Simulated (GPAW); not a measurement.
# Dielectric function of Cs₂AgBiBr₆ with a long-range bootstrap kernel, at zero frequency and below the direct edge

## Problem

Cs₂AgBiBr₆ is a cubic double perovskite studied as a light absorber and as a detector material. Its refractive index sets reflection losses, and its electronic screening sets how strongly electron and hole attract. The random-phase approximation (RPA) leaves that attraction out of the optical response. A cheap remedy is the exchange-correlation kernel $f_{xc}=-\alpha/q^2$, with $\alpha$ fixed by the bootstrap condition

$$f_{xc}=\frac{\varepsilon^{-1}(0)}{\chi_0(0)} .$$

How far does it raise the dielectric function?

The inputs below are computed, apart from the measured cell and the chosen conditions. The starting structure came from the Crystallography Open Database. "Zero frequency" means the electronic response with the ions held still, so the lattice contribution to the low-frequency constant is absent. The gap of this crystal is indirect; "below the edge" means below the least direct gap.

| quantity | symbol | value | unit | origin |
| --- | --- | --- | --- | --- |
| origin of the cell | $\text{cell}$ | measured (diffraction) | – | structure |
| k-point mesh of the calculation | $\mathbf{k}$ | 4×4×4 | – | setting of the run |
| cutoff for local fields | $E_{LF}$ | 60 | eV | setting of the run |
| Lorentzian broadening of the spectrum | $\eta$ | 0.1 | eV | setting of the run |
| least direct gap on the mesh, scissors shift included | $E_g^{dir}$ | 3.312 | eV | computed [1] |
| scissors shift in both calculations | $\Delta$ | 1 | eV | chosen condition |
| static RPA dielectric constant with local fields | $\varepsilon_{RPA}(0)$ | 4.436 | – | computed [2] |
| photon energy below the edge | $E_b$ | 2.306 | eV | chosen condition |
| RPA ε₁ there | $\varepsilon_{RPA}(E_b)$ | 5.468 | – | computed [2] |
| static constant without local fields (independent particles) | $\varepsilon_{IP}(0)$ | 5.066 | – | computed [2] |

[1] Computed: GPAW 26.7.0, DFT, LDA, plane-wave PAW (GPAW data sets), scalar-relativistic, ground state.

[2] Computed: GPAW 26.7.0, DFT, LDA, plane-wave PAW (GPAW data sets), scalar-relativistic, linear-response TDDFT, optical limit.

1. Derive the relation between $\varepsilon$ and $\varepsilon_{RPA}$ when the kernel acts on the head ($\mathbf G=\mathbf G'=0$) of the response matrix alone.
2. Close the bootstrap loop and find the static constant, first with $\varepsilon_0\approx\varepsilon_{RPA}$ in the kernel, then with the independent-particle constant $\varepsilon_0=\varepsilon_{IP}(0)$ kept.
3. Find $\varepsilon_1$ and the refractive index at $E_b$.
4. What value of $\varepsilon_{RPA}$ would produce a bound exciton, and is it within reach?

## From the Dyson equation to the dielectric function

In Hartree atomic units, let $\bar v$ be the Coulomb interaction without its long-range term $v_0=4\pi/q^2$. The response and the macroscopic dielectric function are

$$\bar\chi=\chi_0+\chi_0(\bar v+f_{xc})\bar\chi,\qquad \varepsilon=1-v_0\bar\chi_{00}.$$

Multiplying the first equation by $\chi_0^{-1}$ from the left and by $\bar\chi^{-1}$ from the right gives

$$\bar\chi^{-1}=\chi_0^{-1}-\bar v-f_{xc}=\bar\chi_{RPA}^{-1}-f_{xc},$$

or $\bar\chi=\bar\chi_{RPA}+\bar\chi_{RPA}f_{xc}\bar\chi$. The head of the last product is a double sum over reciprocal-lattice vectors. The one approximation made here is to let $f_{xc}$ act on the head alone, which leaves a single term of that sum:

$$\bar\chi_{00}=\bar\chi_{RPA,00}+\bar\chi_{RPA,00}\,f_{xc}\,\bar\chi_{00}
\quad\Rightarrow\quad
\frac1{\bar\chi_{00}}=\frac1{\bar\chi_{RPA,00}}-f_{xc}.$$

The local fields inside $\bar\chi_{RPA}$ are fully kept. With $\bar\chi_{RPA,00}=-(\varepsilon_{RPA}-1)q^2/4\pi$ and $f_{xc}=-\alpha/q^2$, the factors $q^2$ cancel:

$$\varepsilon-1=\frac{\varepsilon_{RPA}-1}{1-\dfrac{\alpha}{4\pi}(\varepsilon_{RPA}-1)} .$$

## Closing the loop at zero frequency

The independent-particle response is $\chi_0(0)=-(\varepsilon_0-1)q^2/4\pi$, so the bootstrap condition reads

$$\frac{\alpha}{4\pi}=\frac{1}{\varepsilon(0)\,x_0},\qquad x_0=\varepsilon_0-1 .$$

Put into the previous result, with $x=\varepsilon_{RPA}(0)-1$, this gives $(\varepsilon-1)(x_0\varepsilon-x)=x\,x_0\,\varepsilon$, and hence

$$x_0\varepsilon^2-b\,\varepsilon+x=0,\qquad b=x+x_0+x\,x_0 .$$

At $\varepsilon=1$ the left side equals $-x\,x_0<0$, so one root lies below 1 and the larger root is the physical one. The roots have the sum $\varepsilon_{RPA}+x/x_0$ and the product $x/x_0$. Eliminating the smaller root gives the rise exactly:

$$\delta\varepsilon=\varepsilon(0)-\varepsilon_{RPA}(0)=\frac{x}{x_0}\left(1-\frac1{\varepsilon(0)}\right).$$

The susceptibilities are

$$x=4.436-1=3.436,\qquad x_0=5.066-1=4.066 .$$

**With $\varepsilon_0\approx\varepsilon_{RPA}$**, that is $x_0=x$, the quadratic becomes $(\varepsilon-1)^2=x\,\varepsilon$, and

$$\varepsilon^{(1)}(0)=1+\frac x2+\sqrt{\frac{x^2}{4}+x}=1+\frac{3.436}{2}+\sqrt{6.388}=5.245 .$$

**With $\varepsilon_0$ kept**,

$$b=3.436+4.066+3.436\times4.066=21.47,$$

$$b^2-4x\,x_0=21.47^2-55.88=405.1,$$

$$\varepsilon(0)=\frac{21.47+\sqrt{405.1}}{2\times4.066}=5.115 .$$

The rise over the RPA is

$$\delta\varepsilon=5.115-4.436=0.679 .$$

The exact expression confirms it: $x/x_0$ is about 0.85 and the bracket about 0.8. The kernel strength is

$$\alpha=\frac{4\pi}{5.115\times4.066}=0.604 .$$

## Below the direct edge

The kernel is static, so the same $\alpha$ serves at $E_b=2.306$ eV, about 1 eV below the direct gap. Only the real part of $\varepsilon_{RPA}$ is used; the small imaginary tail left by the broadening would enter $\varepsilon_1$ as its square.

$$\frac{\alpha}{4\pi}\,[\varepsilon_{RPA}(E_b)-1]=\frac{0.604\times(5.468-1)}{4\pi}=0.2148$$

$$\varepsilon(E_b)=1+\frac{5.468-1}{1-0.2148}=6.690,\qquad n(E_b)=\sqrt{6.690}=2.587$$

The rise here is $6.690-5.468=1.222$, nearly twice the static one, because to lowest order it grows as the square of $\varepsilon_{RPA}-1$.

## Condition for a bound exciton

A bound state is a pole of $\varepsilon$ below the edge, where the denominator vanishes:

$$\varepsilon_c=1+\frac{4\pi}{\alpha}=1+\frac{4\pi}{0.604}=21.8 .$$

At $E_b$ the RPA value is 5.468. Since $\varepsilon_1$ rises with energy in the transparent region, there is no pole between zero and $E_b$. In the remaining 1 eV it would have to grow fourfold, which is unlikely, because $\varepsilon_{RPA}$ stays finite at a three-dimensional band edge. The kernel therefore shifts absorption strength downward, most likely without splitting off a bound level.

## Comparison with the full matrix solution

| quantity | model | reference value | unit | model less reference |
| --- | --- | --- | --- | --- |
| static constant, against the full matrix solution with the kernel on all reciprocal-lattice vectors | 5.115 | 5.136 (a) | – | −0.021 (−0.4 %) |
| static constant with ε₀ ≈ ε_RPA, same reference | 5.245 | 5.136 (a) | – | +0.11 (+2.1 %) |
| rise over the RPA | 0.679 | 0.700 (a) | – | −0.021 (−3.0 %) |
| ε₁ below the edge | 6.690 | 6.716 (a) | – | −0.026 (−0.4 %) |

(a) Full calculation, as in [2].

The reference is a calculation at the same level, with the kernel on all reciprocal-lattice vectors. It shares its RPA ingredients with the estimate, so the fair measure is the rise, which the closed form puts 3.0 % too low. The miss of 0.021 exceeds the rounding of the steps, which is about one unit in the last digit.

Its sign and size can be argued from the data. On the finite vectors the kernel opposes the Coulomb term and weakens the local fields. If it has the form $-\alpha/|\mathbf q+\mathbf G|^2$, it removes a fraction $\alpha/4\pi$, about 5 %, of their interaction. Local fields lower the static constant by $5.066-4.436=0.630$, so a few hundredths should be regained, as found.

Replacing $\varepsilon_0$ by $\varepsilon_{RPA}$ does more harm. It makes the kernel too strong and gives a rise of $5.245-4.436=0.809$ against 0.700.

None of this tests the kernel against the real crystal. The runs omit spin–orbit coupling, which is strong in the bismuth 6p states and lowers the conduction band, and the scissors shift of 1 eV is a choice. An error in the direct gap matters more for $\varepsilon(E_b)$ than for the static rise, in which $x$ and $x_0$ change together. The measured absorption of this material also shows a pronounced peak near the direct edge, usually assigned to an exciton; a single static $\alpha$ of this size should not be trusted for its position or shape.

## Rule of thumb

The bootstrap kernel raises the static electronic constant by $x/x_0$, the ratio of the susceptibilities with and without local fields, reduced by the fraction $1/\varepsilon$. For Cs₂AgBiBr₆ that is about 0.7. The rise approaches one full unit only when $\varepsilon$ is large and local fields are weak. The rule holds at zero frequency; towards the edge the rise grows, and the full expression with $\varepsilon_{RPA}(E)$ is needed.

Measured cost of this study's runs, whether or not they are used above (GPAW, LDA, Cs2AgBiBr6, 10 atoms, k-mesh 4×4×4, cutoff 450 eV), all on 1 thread of Arm Neoverse V2, shared host:

| run | local-field cutoff | runs | wall time |
| --- | --- | --- | --- |
| SCF | – | 1 | 69 s |
| states at fixed density | – | 1 | 9.3 min |
| dielectric function | 60 eV | 2 | 2.3 min each |

Each time is that of one step. Some steps read the files of earlier runs, which need not all be listed here.
